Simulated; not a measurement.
# Optical response of CsPbCl3, part 2 of 2

Wanted: where CsPbCl3 starts to absorb, how strongly, and its refractive index.

DFT, PBE, plane-wave PAW, default files, scalar-relativistic, independent-particle optical response without local fields.

So far, electronic dielectric constant ε∞, mean over x, y and z (by symmetry where fewer were run): step 3 (spectrum) 4.30.

### 4. Static response with local fields

Perturbation theory gives the static response with local fields and the functional's kernel, and it needs no empty bands.

This step: DFT, PBE, plane-wave PAW, default files, scalar-relativistic, static field response by perturbation theory with local fields.

Input file input.yaml:

```yaml
crystal:
  lattice:
    - [5.605, 0.0, 0.0]
    - [0.0, 5.605, 0.0]
    - [0.0, 0.0, 5.605]
  atoms:
    - { symbol: Pb, position: [0.5, 0.5, 0.5] }
    - { symbol: Cs, position: [0.0, 0.0, 0.0] }
    - { symbol: Cl, position: [0.5, 0.0, 0.5] }
    - { symbol: Cl, position: [0.0, 0.5, 0.5] }
    - { symbol: Cl, position: [0.5, 0.5, 0.0] }
kpoints:
  mp_grid: { grid: [4, 4, 4] }
scf:
  occupations: { method: fixed }
hamiltonian:
  xc: pbe
  pseudopotentials: { kind: paw }
dielectric: {}
```

Run with:

```bash
> dft run input.yaml --threads 4 --pin off --max-ram 8192MiB --backend cpu --events-out ev --progress --plain --runs-dir out
```

Numbers of over 12 decimals in the logs are rounded to 6 here.

Log:

```text
[...]
Crystal: 5 atoms, lattice volume = 176.087 Å³
Basis set: ecut = 420 eV, 3407 PW (Γ), exchange–correlation on 80×80×80 points (8 copies of the dense FFT grid, shifted against one another)
Bands: 27, of which v1, the nominal top of the filled ones, is band 22 counted from 1 (21 counted from 0)
Symmetry: 48 space group operations
k-points: 18 of 64 (irreducible under 8 space group operations, time reversal used)
[...]
SCF iter   1: F=—  HF=-20823.255724 eV  |F-HF|=—  |Δ(HF+E_count)|=         —  Δρ=4.96e-4  dr2=5.53e-4  ethr=1.77e-3  ⟨swp⟩=4.9  Hψ=2018  notcnv=0  defer=45
[...]
SCF iter   7: F=-20823.254568 eV  HF=-20823.254568 eV  |F-HF|=1.82e-11  |Δ(HF+E_count)|=   1.29e-9  Δρ=2.09e-7  dr2=9.19e-11  ethr=1.00e-12  ⟨swp⟩=11.9  Hψ=2420  notcnv=0
SCF 1 converged in 7 iterations: F = -20823.254568 eV  dr2 = 9.19e-11
[...]
DFPT response loops at Γ: preconditioner auto → Resta (q_TF=auto, 2.165 Å⁻¹)  ε∞=5.6 (no band partly filled); β = 1.00, the filter's whole step (`scf.mixing.beta` (0.50) is not read by the response loops at its default; to damp them type it under 1.00, their step now; it binds the ground state too); Broyden in place of MSR1
── the response to a field inside a basis, on 10×10×10 k-points: an SCF that follows is theirs, and a resumed run solves both again ──
Bands: 23, of which v1, the nominal top of the filled ones, is band 22 counted from 1 (21 counted from 0)
k-points: 35 of 1000
[...]
Eigensolver: Dense (35 Hₖ)
SCF iter   1: F=—  HF=-20823.265947 eV  |F-HF|=—  |Δ(HF+E_count)|=         —  Δρ=3.77e-4  dr2=2.34e-4  ethr=1.00e-1
[...]
SCF iter   5: F=-20823.265895 eV  HF=-20823.265895 eV  |F-HF|=1.01e-9  |Δ(HF+E_count)|=   7.28e-9  Δρ=1.74e-6  dr2=9.90e-9  ethr=3.25e-10
SCF 1 converged in 5 iterations: F = -20823.265895 eV  dr2 = 9.90e-9
[...]
WARN: field response: inside a basis, on 10×10×10 points, no mesh in reach settles it: take ε∞, Z* and everything formed from them with what they may err, as stated (eps_inf_uncertainty, zstar_uncertainty_e), and compare with field_mesh: kpoints on a denser kpoints.mp_grid
SCF converged after 7 iterations
Free energy (F): -20823.254568 eV
[...]
Internal energy: -20823.254568 eV  (E = F + TS)
E sigma→0 (E₀):  -20823.254568 eV
Fermi energy:    4.122134 eV
[...]
--- Band table (eV; the first three rows and the last of 18) ---
  k-point 0: bands = [... 18 lower, 1.4707, 1.5782, 1.5782, 1.5782, 7.4573, 8.3925, 8.3925, 9.3016, ... 1 higher]
  k-point 1: bands = [... 18 lower, 1.4216, 1.5233, 1.5233, 1.6771, 7.9621, 8.7425, 8.7969, 8.9438, ... 1 higher]
  k-point 2: bands = [... 18 lower, 1.3729, 1.4678, 1.4678, 2.4264, 7.1389, 8.7951, 9.3023, 9.4428, ... 1 higher]
  k-point 17: bands = [... 18 lower, 1.8981, 1.8981, 1.8981, 4.1221, 6.0485, 6.0485, 6.0485, 9.2141, ... 1 higher]
--- Dielectric response (ions clamped): 3 representative field directions + reference, inside a basis on a mesh of 1000 k-points (Σ response iterations 12) ---
  ε∞ (high-frequency dielectric tensor):
        3.935175     0.000000     0.000000
        0.000000     3.935175     0.000000
        0.000000     0.000000     3.935175
  Born effective charges Z* (e; rows j = field, columns β = displacement):
    site 0:
         3.92493   -0.00000   -0.00000
        -0.00000    3.92493    0.00000
         0.00000    0.00000    3.92493
    site 1:
         1.31891    0.00000    0.00000
        -0.00000    1.31891    0.00000
         0.00000    0.00000    1.31891
    site 2:
        -0.72797    0.00000    0.00000
        -0.00000   -3.78790    0.00000
         0.00000    0.00000   -0.72797
    site 3:
        -3.78790    0.00000    0.00000
         0.00000   -0.72797    0.00000
         0.00000    0.00000   -0.72797
    site 4:
        -0.72797    0.00000    0.00000
         0.00000   -0.72797    0.00000
         0.00000    0.00000   -3.78790
  Z* charge neutrality: 2.157e-3 e pre-enforcement
  solved inside a basis spanned on kpoints, on 10×10×10 k-points, which do not settle them: ε∞ is read to err by 3.4e-2, Z* by 4.5e-2 e (field_mesh: kpoints solves on kpoints); Z* is corrected for what the basis lacks
```

The job ended after 9.2 s (4 threads of AMD EPYC 9R45, shared host; peak memory 0.88 GiB; 33 s of CPU time).

Numbers from this step:

- electronic dielectric constant ε∞, mean over x, y and z (by symmetry where fewer were run): 3.935

ε∞ with local fields:

```
3.94 0.00 0.00
0.00 3.94 0.00
0.00 0.00 3.94
```

Diagonal elements. Born, by row:

| atom | Z*xx (e) | Z*yy (e) | Z*zz (e) |
| --- | --- | --- | --- |
| Pb1 | 3.925 | 3.925 | 3.925 |
| Cs2 | 1.319 | 1.319 | 1.319 |
| Cl3 | -0.728 | -3.788 | -0.728 |
| Cl4 | -3.788 | -0.728 | -0.728 |
| Cl5 | -0.728 | -0.728 | -3.788 |

Mean Born charges are Pb +3.92, Cs +1.32 and Cl -1.75, against formal valences of +2, +1 and -1. That of Pb exceeds its valence by 96 %, the mark of charge moving along hybridised bonds as the atoms shift.

### 5. Results

* gap on the path: 1.93 eV
* least direct gap on the path: 1.93 eV
* electronic dielectric constant ε∞, mean over x, y and z (by symmetry where fewer were run) (independent particles): 4.30
* absorption onset, first axis (α over 10⁴ cm⁻¹, or the direct gap if that lies higher): 1.95 eV
* main peak of Im epsilon, first axis: 7.99 eV
* photocurrent from vertical transitions in a film 500 nm thick on a perfect mirror (two passes), AM1.5G, no front reflection, all carriers collected: 15.2 mA/cm²
* electronic dielectric constant ε∞, mean over x, y and z (by symmetry where fewer were run) (static response with local fields): 3.94

At this level (PBE, independent particles) CsPbCl3 has ε∞ = 4.30 (3.94 with local fields) and n = 2.10 at 1550 nm; absorption sets in near 2.0 eV, and Im ε peaks at 8.0 eV. The gap on the path is direct, 1.93 eV. The absorption coefficient passes 10⁴ cm⁻¹ at 1.95 eV, inside the visible range. Distinct maxima of Im ε, read by a parabola through the highest points, lie at 5.28 eV (3.6), 7.99 eV (3.9), 10.93 eV (3.7) and 14.40 eV (3.8). The f-sum over the summed bands holds 38.1 of the cell's 44 electrons outside the frozen cores. Up to 22 eV the strength has a mean oscillator energy of 8.5 eV, close to the main peak. Through 1 µm of it, D65 light comes out red, dark (x = 0.637, y = 0.358; 5 % transmitted). A larger true gap would move the edge to shorter wavelengths and change the colour. With local fields and the functional's kernel the static response is 3.94 against 4.30 for independent particles (-8 %). In the base spectrum excitons and phonon-assisted transitions are missing, and so are local fields; PBE gaps are as a rule too small, which pulls the onset down and ε∞ up, while the missing spin-orbit coupling works the other way with such heavy atoms. In the base run ε includes the program's bounded estimate of what the bands above those summed add. Spin-orbit coupling is left out although heavy atoms are present.

[Logs are printed without paths, hosts, clocks, repeated set-up lines and the standing remarks that a program may print on its own settings, such as how far it seeks lower states.]

[Hosts, paths, dates, database ids (printed as entryN), source tags and the programs' standing remarks are cut or masked in the printed files.]
